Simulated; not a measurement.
**The substitutional impurity Bi_Zn in ZnGa2S4 (P-42m) at charge 0**

Aim: the structure, spin and electronic states of Bi_Zn in ZnGa2S4 (P-42m) with charge 0. The model is a cell of 56 host atoms with 1 Zn taken out and 1 Bi put in.

Program: an electronic-structure code. Level of theory: plane-wave PAW DFT, PBEsol; relaxation and single points of a defect supercell. Results are calculated unless marked as measured.

## (1) Set-up

The cell holds 56 atoms: 7 Zn, 16 Ga, 32 S and 1 Bi. Cell: a = 10.316 Å, b = 10.316 Å, c = 10.649 Å, α = 90.0°, β = 90.0°, γ = 90.0°. It derives from ZnGa2S4 (space group P-42m). Nearest the centre at fractional (0.500, 0.500, 0.500): Bi50 at 0.00 Å, S34 at 2.32 Å, S21 at 2.32 Å, S11 at 2.32 Å, S54 at 2.32 Å, Ga30 at 3.71 Å, Ga37 at 3.71 Å, Ga24 at 3.71 Å.

Structure file:

```xyz
56
Lattice="10.3158 0.0000 0.0000 0.0000 10.3158 0.0000 0.0000 0.0000 10.6494" Properties=species:S:1:pos:R:3 pbc="T T T"
Zn    0.0000    0.0000    0.0000
Ga    0.0000    2.5790    2.6623
Ga    2.5790    0.0000    2.6623
S     3.7887    3.7887    1.2783
S     1.3692    1.3692    1.2783
S     1.3692    3.7887    4.0464
S     3.7887    1.3692    4.0464
Zn    0.0000    0.0000    5.3247
Ga    0.0000    2.5790    7.9870
Ga    2.5790    0.0000    7.9870
S     3.7887    3.7887    6.6030
S     1.3692    1.3692    6.6030
S     1.3692    3.7887    9.3710
S     3.7887    1.3692    9.3710
Zn    0.0000    5.1579    0.0000
Ga    0.0000    7.7369    2.6623
Ga    2.5790    5.1579    2.6623
S     3.7887    8.9466    1.2783
S     1.3692    6.5271    1.2783
S     1.3692    8.9466    4.0464
S     3.7887    6.5271    4.0464
Zn    0.0000    5.1579    5.3247
Ga    0.0000    7.7369    7.9870
Ga    2.5790    5.1579    7.9870
S     3.7887    8.9466    6.6030
S     1.3692    6.5271    6.6030
S     1.3692    8.9466    9.3710
S     3.7887    6.5271    9.3710
Zn    5.1579    0.0000    0.0000
Ga    5.1579    2.5790    2.6623
Ga    7.7369    0.0000    2.6623
S     8.9466    3.7887    1.2783
S     6.5271    1.3692    1.2783
S     6.5271    3.7887    4.0464
S     8.9466    1.3692    4.0464
Zn    5.1579    0.0000    5.3247
Ga    5.1579    2.5790    7.9870
Ga    7.7369    0.0000    7.9870
S     8.9466    3.7887    6.6030
S     6.5271    1.3692    6.6030
S     6.5271    3.7887    9.3710
S     8.9466    1.3692    9.3710
Zn    5.1579    5.1579    0.0000
Ga    5.1579    7.7369    2.6623
Ga    7.7369    5.1579    2.6623
S     8.9466    8.9466    1.2783
S     6.5271    6.5271    1.2783
S     6.5271    8.9466    4.0464
S     8.9466    6.5271    4.0464
Bi    5.1579    5.1579    5.3247
Ga    5.1579    7.7369    7.9870
Ga    7.7369    5.1579    7.9870
S     8.9466    8.9466    6.6030
S     6.5271    6.5271    6.6030
S     6.5271    8.9466    9.3710
S     8.9466    6.5271    9.3710
```

Known beforehand: the electronic dielectric constant, (6.37, 6.37, 6.30), and the static one, (9.81, 9.81, 9.20), computed on the host (DFPT, PBEsol).

The cell's shortest repeat is 10.3 Å.

The total moment is held at 1 μB.

## (2) Relaxation, PBEsol

Random displacements of about 0.03 Å break the site symmetry at the start, so that the relaxation can reach a distorted minimum if there is one. Forces are taken at the zone centre alone. The electron count is odd, so at least one spin is unpaired; this run locks the moment at 1 μB.

File q0_M1.relax/input.yaml:

```yaml
crystal:
  lattice:
    - [5.15790127, 0.0, 0.0]
    - [0.0, 5.15790127, 0.0]
    - [0.0, 0.0, 5.32468089]
  atoms:
    - { symbol: Zn, position: [0.0, 0.0, 0.0] }
    - { symbol: Ga, position: [0.0, 0.5, 0.5] }
    - { symbol: Ga, position: [0.5, 0.0, 0.5] }
    - { symbol: S, position: [0.73454701, 0.73454701, 0.24007607] }
    - { symbol: S, position: [0.26545299, 0.26545299, 0.24007607] }
    - { symbol: S, position: [0.26545299, 0.73454701, 0.75992393] }
    - { symbol: S, position: [0.73454701, 0.26545299, 0.75992393] }
  supercell: [2, 2, 2]
  defects: [{ substitution: { at: 49, symbol: Bi } }]
basis:
  ecutwfc: 420
  xc_grid: 2
hamiltonian:
  xc: pbesol
kpoints:
  mp_grid: { grid: [1, 1, 1] }
magnetization:
  spin_polarized: true
  initial_magnetization: 1
  spin_locking: { lock_magnetization: hard }
scf:
  occupations: { method: fixed }
  max_iter: 100
output:
  forces: true
  charged_corrections: { epsilon: [6.37, 6.37, 6.3], static_epsilon: [9.81, 9.81, 9.2] }
relax:
  f_tol: 0.01
  max_steps: 80
  random_displacement: { amplitude: 0.03, seed: 818 }
checkpoint:
  write: "../q0_M1.relax.run"
  compress: false
  write_wavefunctions: true
  write_every: 100000
```

The run is started by

```console
$ dft run input.yaml --threads 4 --pin off --max-ram 6594MiB --backend cpu --events-out ev --progress --plain --runs-dir out
```

Numbers of over 12 decimals in the logs are rounded to 6 here.

The program printed:

```text
[... repeated set-up lines and file paths are left out, and long positions are rounded to six places ...]
Engine: dft, aarch64-unknown-linux-gnu
Pseudopotentials: kind: paw
Pseudopotential: Zn, paw, valence charge 12, recommended cutoff 420 eV (normal), Zn.paw
Pseudopotential: Ga, paw, valence charge 13, recommended cutoff 420 eV (normal), Ga.paw
Pseudopotential: S, paw, valence charge 6, recommended cutoff 420 eV (normal), S.paw
Pseudopotential: Bi, paw, valence charge 15, recommended cutoff 420 eV (normal), Bi.paw
Functional definition: PBEsol
  exchange = pbesol_x
  correlation = pbesol_c
Crystal: 56 atoms, lattice volume = 1133.260 Å³
Basis set: ecut = 420 eV, 22207 PW (Γ), exchange–correlation on 144×144×144 points (8 copies of the dense FFT grid, shifted against one another)
Bands: 306, of which v1, the nominal top of the filled ones, is band 250 counted from 1 (249 counted from 0)
Symmetry: 1 space group operations
k-points: 1
Non-local potential: Zn, projectors of the file, l = 0: 2, l = 1: 2, l = 2: 3, l = 3: 1
Non-local potential: Ga, projectors of the file, l = 0: 2, l = 1: 2, l = 2: 3, l = 3: 1
Non-local potential: S, projectors of the file, l = 0: 2, l = 1: 2, l = 2: 2
Non-local potential: Bi, projectors of the file, l = 0: 2, l = 1: 2, l = 2: 2, l = 3: 2
PAW form: soft (Blöchl's): semilocal exchange-correlation on the pseudo side does not see the compensation charge
PAW frozen core: Zn, regenerated for the run's functional, and the local potential with it (the file was generated under x = pbe(κ = 0.804, μ = 0.219515), c = pbe(β = 0.066725))
PAW frozen core: Ga, regenerated for the run's functional, and the local potential with it (the file was generated under x = pbe(κ = 0.804, μ = 0.219515), c = pbe(β = 0.066725))
PAW frozen core: S, regenerated for the run's functional, and the local potential with it (the file was generated under x = pbe(κ = 0.804, μ = 0.219515), c = pbe(β = 0.066725))
PAW frozen core: Bi, regenerated for the run's functional, and the local potential with it (the file was generated under x = pbe(κ = 0.804, μ = 0.219515), c = pbe(β = 0.066725))
PAW one-centre angular grid: Zn, 590 points (default); XC on 64 Gauss nodes
PAW one-centre angular grid: Ga, 590 points (default); XC on 64 Gauss nodes
PAW one-centre angular grid: S, 110 points (default); XC on 64 Gauss nodes
PAW one-centre angular grid: Bi, 590 points (default); XC on 64 Gauss nodes
Initial density: superposition of atomic densities (chi_scale 0.1, normalization cell, long waves kept (reshape's long-wave potential 0.27 eV rms))
Starting moments: Σ|m| = 1 μB on 56 of 56 sites
Initial wavefunctions: pseudopotential atomic-orbital guess
Functional: x = pbesol(κ = 0.804, μ = 0.123457), c = pbesol(β = 0.046)
SCF iter   1: F=—  HF=-123457.243175 eV  |F-HF|=—  |Δ(HF+E_count)|=         —  Δρ=1.90e-2 (↑1.89e-2 ↓1.90e-2)  dr2=3.44e1  dr2_m=2.70e-2  M=1.000 μB ∫|m|=1.071 μB  β_m=0.30  ethr=3.10e-3  ⟨swp⟩=5.0  Hψ=1748  notcnv=0  defer=108
preconditioner: auto → Resta (q_TF=auto, 2.380 Å⁻¹)  ε∞=4.7  [insulator: Δε(μ)=0.023 eV  Ē_g=12.892 eV  n_scr=252 (ndim 8)  ℏωp=24.6 eV  f_vac=0.000  ε∞_Penn≈4.7]
spin=Collinear: Resta preconditioning applied to the charge; magnetization (m = ρ↑ − ρ↓) channel mixes plain (no charge-response kernel on spin).
SCF iter   2: F=—  HF=-123452.072855 eV  |F-HF|=—  |Δ(HF+E_count)|=    5.17e0  Δρ=1.36e-2 (↑1.32e-2 ↓1.36e-2)  dr2=1.13e1  dr2_m=1.32e-2  M=1.000 μB ∫|m|=1.049 μB  β_m=0.50  ethr=3.10e-3  ⟨swp⟩=2.0  Hψ=676  notcnv=0  defer=108
SCF iter   3: F=—  HF=-123449.499148 eV  |F-HF|=—  |Δ(HF+E_count)|=    2.57e0  Δρ=4.77e-3 (↑4.66e-3 ↓4.77e-3)  dr2=1.25e0  dr2_m=1.76e-3  M=1.000 μB ∫|m|=1.104 μB  β_m=0.55  ethr=2.26e-3  ⟨swp⟩=3.0  Hψ=848  notcnv=0  defer=108
SCF iter   4: F=—  HF=-123449.307209 eV  |F-HF|=—  |Δ(HF+E_count)|=   1.92e-1  Δρ=1.76e-3 (↑1.76e-3 ↓1.70e-3)  dr2=1.49e-1  dr2_m=7.13e-4  M=1.000 μB ∫|m|=1.136 μB  β_m=0.64  ethr=2.51e-4  ⟨swp⟩=3.0  Hψ=932  notcnv=0  defer=108
SCF iter   5: F=—  HF=-123449.312797 eV  |F-HF|=—  |Δ(HF+E_count)|=   5.59e-3  Δρ=1.02e-3 (↑1.01e-3 ↓1.02e-3)  dr2=3.50e-2  dr2_m=1.84e-4  M=1.000 μB ∫|m|=1.143 μB  β_m=0.57  ethr=2.98e-5  ⟨swp⟩=3.0  Hψ=815  notcnv=0  defer=109
SCF iter   6: F=—  HF=-123449.304757 eV  |F-HF|=—  |Δ(HF+E_count)|=   8.04e-3  Δρ=3.10e-4 (↑3.03e-4 ↓3.10e-4)  dr2=4.48e-3  dr2_m=3.31e-5  M=1.000 μB ∫|m|=1.146 μB  β_m=0.77  ethr=7.01e-6  ⟨swp⟩=2.0  Hψ=935  notcnv=0  defer=109
SCF iter   7: F=—  HF=-123449.307370 eV  |F-HF|=—  |Δ(HF+E_count)|=   2.61e-3  Δρ=1.25e-4 (↑1.24e-4 ↓1.25e-4)  dr2=6.33e-4  dr2_m=9.98e-7  M=1.000 μB ∫|m|=1.145 μB  β_m=0.68  ethr=8.97e-7  ⟨swp⟩=2.0  Hψ=1015  notcnv=0  defer=109
SCF iter   8: F=—  HF=-123449.307974 eV  |F-HF|=—  |Δ(HF+E_count)|=   6.04e-4  Δρ=4.74e-5 (↑4.74e-5 ↓4.58e-5)  dr2=8.75e-5  dr2_m=2.82e-7  M=1.000 μB ∫|m|=1.145 μB  β_m=0.74  ethr=1.27e-7  ⟨swp⟩=2.0  Hψ=1001  notcnv=0  defer=108
SCF iter   9: F=—  HF=-123449.308027 eV  |F-HF|=—  |Δ(HF+E_count)|=   5.34e-5  Δρ=1.89e-5 (↑1.89e-5 ↓1.78e-5)  dr2=1.52e-5  dr2_m=1.36e-7  M=1.000 μB ∫|m|=1.144 μB  β_m=0.73  ethr=1.75e-8  ⟨swp⟩=2.0  Hψ=1001  notcnv=0  defer=108
SCF iter  10: F=-123449.308029 eV  HF=-123449.308031 eV  |F-HF|=2.41e-6  |Δ(HF+E_count)|=   3.82e-6  Δρ=8.44e-6 (↑8.44e-6 ↓8.34e-6)  dr2=2.44e-6  dr2_m=1.07e-8  M=1.000 μB ∫|m|=1.144 μB  ethr=5.01e-10  ⟨swp⟩=2.5  Hψ=2119  notcnv=0
SCF 1 converged in 10 iterations: F = -123449.308029 eV  dr2 = 2.44e-6
  greatest PAW one-centre occupation: 0.995 electrons in one spin orbital (limit 2), on the Ga atom at site 2 (counted from 0), in its partial waves of l = 2
relax step   1: F+E_penalty+E_count = -123449.30802857 eV  Δ(F+E_penalty+E_count) = +0.000e0 eV  max|allowed force component| = 3.323e0 eV/Å  Δτ_max = 0.0000 Å  (10 SCF iters, dr2 threshold 2.50e-6 eV, accepted)
[... the SCF cycles and remarks between the steps are left out from here to the last step ...]
relax step   2: F+E_penalty+E_count = -123452.08986513 eV  Δ(F+E_penalty+E_count) = -2.782e0 eV  max|allowed force component| = 1.186e0 eV/Å  Δτ_max = 0.1992 Å  (6 SCF iters, dr2 threshold 1.00e-4 eV, accepted)
relax step   3: F+E_penalty+E_count = -123452.67905056 eV  Δ(F+E_penalty+E_count) = -5.892e-1 eV  max|allowed force component| = 1.166e-1 eV/Å  Δτ_max = 0.1491 Å  (6 SCF iters, dr2 threshold 8.80e-5 eV, accepted)
relax step   4: F+E_penalty+E_count = -123452.69298465 eV  Δ(F+E_penalty+E_count) = -1.393e-2 eV  max|allowed force component| = 6.067e-2 eV/Å  Δτ_max = 0.0172 Å  (6 SCF iters, dr2 threshold 8.50e-7 eV, accepted)
relax step   5: F+E_penalty+E_count = -123452.69567664 eV  Δ(F+E_penalty+E_count) = -2.692e-3 eV  max|allowed force component| = 1.901e-2 eV/Å  Δτ_max = 0.0088 Å  (6 SCF iters, dr2 threshold 2.30e-7 eV, accepted)
SCF iter   1: F=—  HF=-123452.695386 eV  |F-HF|=—  |Δ(HF+E_count)|=         —  Δρ=9.63e-5 (↑8.95e-5 ↓9.63e-5)  dr2=1.77e-4  dr2_m=1.48e-6  M=1.000 μB ∫|m|=1.147 μB  β_m=0.30  ethr=3.86e-7  ⟨swp⟩=5.0  Hψ=1438  notcnv=0  defer=108
SCF iter   2: F=—  HF=-123452.695358 eV  |F-HF|=—  |Δ(HF+E_count)|=   2.77e-5  Δρ=6.95e-5 (↑6.49e-5 ↓6.95e-5)  dr2=9.43e-5  dr2_m=7.45e-7  M=1.000 μB ∫|m|=1.147 μB  β_m=0.65  ethr=3.56e-8  ⟨swp⟩=1.0  Hψ=668  notcnv=0  defer=108
SCF iter   3: F=—  HF=-123452.696095 eV  |F-HF|=—  |Δ(HF+E_count)|=   7.37e-4  Δρ=8.20e-6 (↑8.20e-6 ↓8.20e-6)  dr2=2.32e-6  dr2_m=1.54e-9  M=1.000 μB ∫|m|=1.147 μB  β_m=0.62  ethr=1.89e-8  ⟨swp⟩=2.0  Hψ=691  notcnv=0  defer=100
SCF iter   4: F=—  HF=-123452.696095 eV  |F-HF|=—  |Δ(HF+E_count)|=   4.92e-7  Δρ=4.77e-6 (↑4.71e-6 ↓4.77e-6)  dr2=7.27e-7  dr2_m=1.04e-9  M=1.000 μB ∫|m|=1.147 μB  β_m=0.57  ethr=4.64e-10  ⟨swp⟩=2.0  Hψ=977  notcnv=0  defer=100
SCF iter   5: F=—  HF=-123452.696095 eV  |F-HF|=—  |Δ(HF+E_count)|=   1.60e-7  Δρ=1.70e-6 (↑1.68e-6 ↓1.70e-6)  dr2=1.28e-7  dr2_m=2.50e-10  M=1.000 μB ∫|m|=1.147 μB  β_m=0.74  ethr=1.46e-10  ⟨swp⟩=2.0  Hψ=775  notcnv=0  defer=100
SCF iter   6: F=-123452.696095 eV  HF=-123452.696095 eV  |F-HF|=9.76e-9  |Δ(HF+E_count)|=   2.27e-8  Δρ=5.69e-7 (↑5.69e-7 ↓5.69e-7)  dr2=1.65e-8  dr2_m=1.43e-11  M=1.000 μB ∫|m|=1.147 μB  ethr=2.00e-11  ⟨swp⟩=3.0  Hψ=1608  notcnv=0
SCF 6 converged in 6 iterations: F = -123452.696095 eV  dr2 = 1.65e-8
relax step   6: F+E_penalty+E_count = -123452.69609454 eV  Δ(F+E_penalty+E_count) = -4.179e-4 eV  max|allowed force component| = 5.209e-3 eV/Å  Δτ_max = 0.0053 Å  (6 SCF iters, accepted)
NSCF: frozen V_eff on 1 k-points
the band table was solved once a step of the walk had ended and its energy, with any forces and stress, was formed, with the checks that follow a solve (2486 applications of the Hamiltonian). They found nothing against the state; [...]
SCF converged after 6 iterations
Stability checked in part: among states of this total moment the steps that led to this state did not find it unstable. No probe was made; neither looks for a lower state of another moment (fixed_total_moment; see scf.lower_state_search)
Magnetization: 1.0000 μB (250.0000 up, 249.0000 down)
Absolute magnetization: 1.0971 μB (∫|ρ↑−ρ↓|, with the PAW one-centre terms)
Spin contamination: 0.0002 ħ² per cell (⟨S²⟩ above its minimum at these occupations)
Per-site moments (μB) at R_I (Å): [(0.00201256, 0.955945), (0.011716, 0.940975), (0.011624, 0.941014), [... 53 left out ...]
Free energy (F): -123452.696095 eV
Harris-Foulkes:  -123452.696095 eV  (|F-HF|=9.76e-9)
Internal energy: -123452.696095 eV  (E = F + TS)
E sigma→0 (E₀):  -123452.696095 eV
Fermi energy:    7.979124 (↑ 7.979124, ↓ 5.972770) eV
--- Per-component energies (eV) ---
  E_band       = -1259.449755
  E_kinetic    = 6503.968874
  E_local      = -54861.751954  (includes V_loc(G=0)·N_el)
  E_nonlocal   = 12637.681851
  E_hartree    = 24276.461196
  E_xc         = -5272.615633
  E_vxc        = -4238.747953  (∫ρ·V_xc dr)
  E_paw        = -72963.682848  (= ΣΔE_a)
  E_vpaw       = -9853.523585  (= ΣTr[D̂ρ^β])
  E_aug_tail   = -0.004817  (compensation charges beyond the density's cutoff)
  E_ewald      = -33794.214024
  E_core_change = 21.461260  (= ΣΔE_core)
  E_smearing   = -0.000000  (= −TS)
  E_closure    = -0.000000  (closes the sum)
  Σ components = -123452.696095   (vs F -123452.696095, Δ=0.00e0)
--- Forces (eV/Å), atoms counted from 1 ---
  atom   1  Zn    -0.00306720    -0.00079056     0.00344645
  atom   2  Ga     0.00127736     0.00176658     0.00236023
  [... 8 atoms left out ...]
  atom  11  S      0.00007869    -0.00095061     0.00249915
  [... 5 atoms left out ...]
  atom  17  Ga     0.00315008     0.00143073    -0.00241585
  [... 3 atoms left out ...]
  atom  21  S     -0.00000094     0.00426921    -0.00354512
  [... 2 atoms left out ...]
  atom  24  Ga    -0.00003834     0.00185061    -0.00520886
  [... 5 atoms left out ...]
  atom  30  Ga    -0.00077049     0.00205983     0.00407754
  [... 3 atoms left out ...]
  atom  34  S     -0.00156461     0.00038219    -0.00100066
  [... 2 atoms left out ...]
  atom  37  Ga    -0.00094749     0.00128769    -0.00168378
  [... 7 atoms left out ...]
  atom  45  Ga    -0.00319027     0.00272846     0.00119333
  [... 4 atoms left out ...]
  atom  50  Bi     0.00224465     0.00045765    -0.00121518
  [... 3 atoms left out ...]
  atom  54  S      0.00113394    -0.00047909     0.00053981
  [... 2 atoms left out ...]
  max |Σ_I F_I| component: 1.21e-5 eV/Å
--- Band table (eV) ---
  k-point 0 ↑: bands = ["-16.6295", "-16.6225", "-16.6224", "-16.5972", [... 298 left out ...] "12.2474", "12.3223", "12.3396", "12.4719"]
  k-point 0 ↓: bands = ["-16.6292", "-16.6223", "-16.6222", "-16.5972", [... 298 left out ...] "12.2685", "12.3527", "12.3611", "12.5000"]
--- Relaxed structure (6 steps of the walk, 6 accepted, 0 SCFs on fresh bases) ---
  F+E_penalty+E_count = -123452.69609454 eV   max|allowed force component| = 5.209e-3 eV/Å
  atoms:
    - { symbol: Zn, position: [-0.000175, -0.000223, -0.000218] }
    - { symbol: Ga, position: [-3.9546617262341565e-5, 0.248573, 0.249263] }
    [... 8 atoms left out ...]
    - { symbol: S, position: [0.347058, 0.347093, 0.634596] }
    [... 5 atoms left out ...]
    - { symbol: Ga, position: [0.242781, 0.499760, 0.242700] }
    [... 3 atoms left out ...]
    - { symbol: S, position: [0.347251, 0.652209, 0.365331] }
    [... 2 atoms left out ...]
    - { symbol: Ga, position: [0.242772, 0.499628, 0.757232] }
    [... 5 atoms left out ...]
    - { symbol: Ga, position: [0.500091, 0.242708, 0.242357] }
    [... 3 atoms left out ...]
    - { symbol: S, position: [0.652670, 0.346981, 0.364952] }
    [... 2 atoms left out ...]
    - { symbol: Ga, position: [0.499553, 0.242747, 0.757285] }
    [... 7 atoms left out ...]
    - { symbol: Ga, position: [0.756911, 0.499618, 0.242430] }
    [... 4 atoms left out ...]
    - { symbol: Bi, position: [0.499994, 0.499544, 0.499911] }
    [... 3 atoms left out ...]
    - { symbol: S, position: [0.652565, 0.652414, 0.634607] }
    [... 2 atoms left out ...]
```

The job ended after 89 s (4 threads of Arm Neoverse V1, shared host; peak memory 2.3 GiB; 5.8 min of CPU time).

The steps of the relaxation:

```csv
step,energy less that of the first step (eV),largest force component (eV/Å)
1,0.0000,3.3230
2,-2.7818,1.1865
3,-3.3710,0.1166
4,-3.3850,0.0607
5,-3.3876,0.0190
6,-3.3881,0.0052
```

The atoms that moved most (Å, from the sites as typed, ahead of the random displacement, the mean shift of all atoms taken out):

```csv
atom,dx,dy,dz,length
S34,0.208,-0.207,-0.158,0.333
S11,-0.207,-0.206,0.156,0.331
S54,0.206,0.206,0.157,0.331
S21,-0.205,0.203,-0.154,0.327
Ga30,0.003,-0.073,-0.080,0.108
Ga45,0.073,-0.001,-0.079,0.108
Ga52,0.072,0.001,0.080,0.107
Ga37,-0.003,-0.072,0.079,0.107
```

The largest force component ends at 0.0052 eV/Å, within the tolerance of 0.01 eV/Å. The energy fell by 3.39 eV, counted from the randomly displaced start.

Neighbours of Bi50 at the end:

| atom | distance (Å) |
| --- | --- |
| S21 | 2.649 |
| S11 | 2.649 |
| S54 | 2.650 |
| S34 | 2.650 |
| Ga37 | 3.812 |
| Ga52 | 3.812 |
| Ga30 | 3.813 |
| Ga45 | 3.813 |
| Ga17 | 3.814 |
| Ga51 | 3.814 |
| Ga24 | 3.814 |
| Ga44 | 3.815 |

(Part 1 of 2 ends here.)

[Logs are printed without paths, hosts, clocks, repeated set-up lines and the standing remarks that a program may print on its own settings, such as how far it seeks lower states.]

[Hosts, paths, dates, database ids (printed as entryN), source tags and the programs' standing remarks are cut or masked in the printed files.]

[A defect's name tells the site on which it was built; relaxed atoms can leave that site.]

[For some hosts the program warned that the k-mesh of the response run may be too coarse for force constants and the static dielectric constant; such warnings are not shown here.]
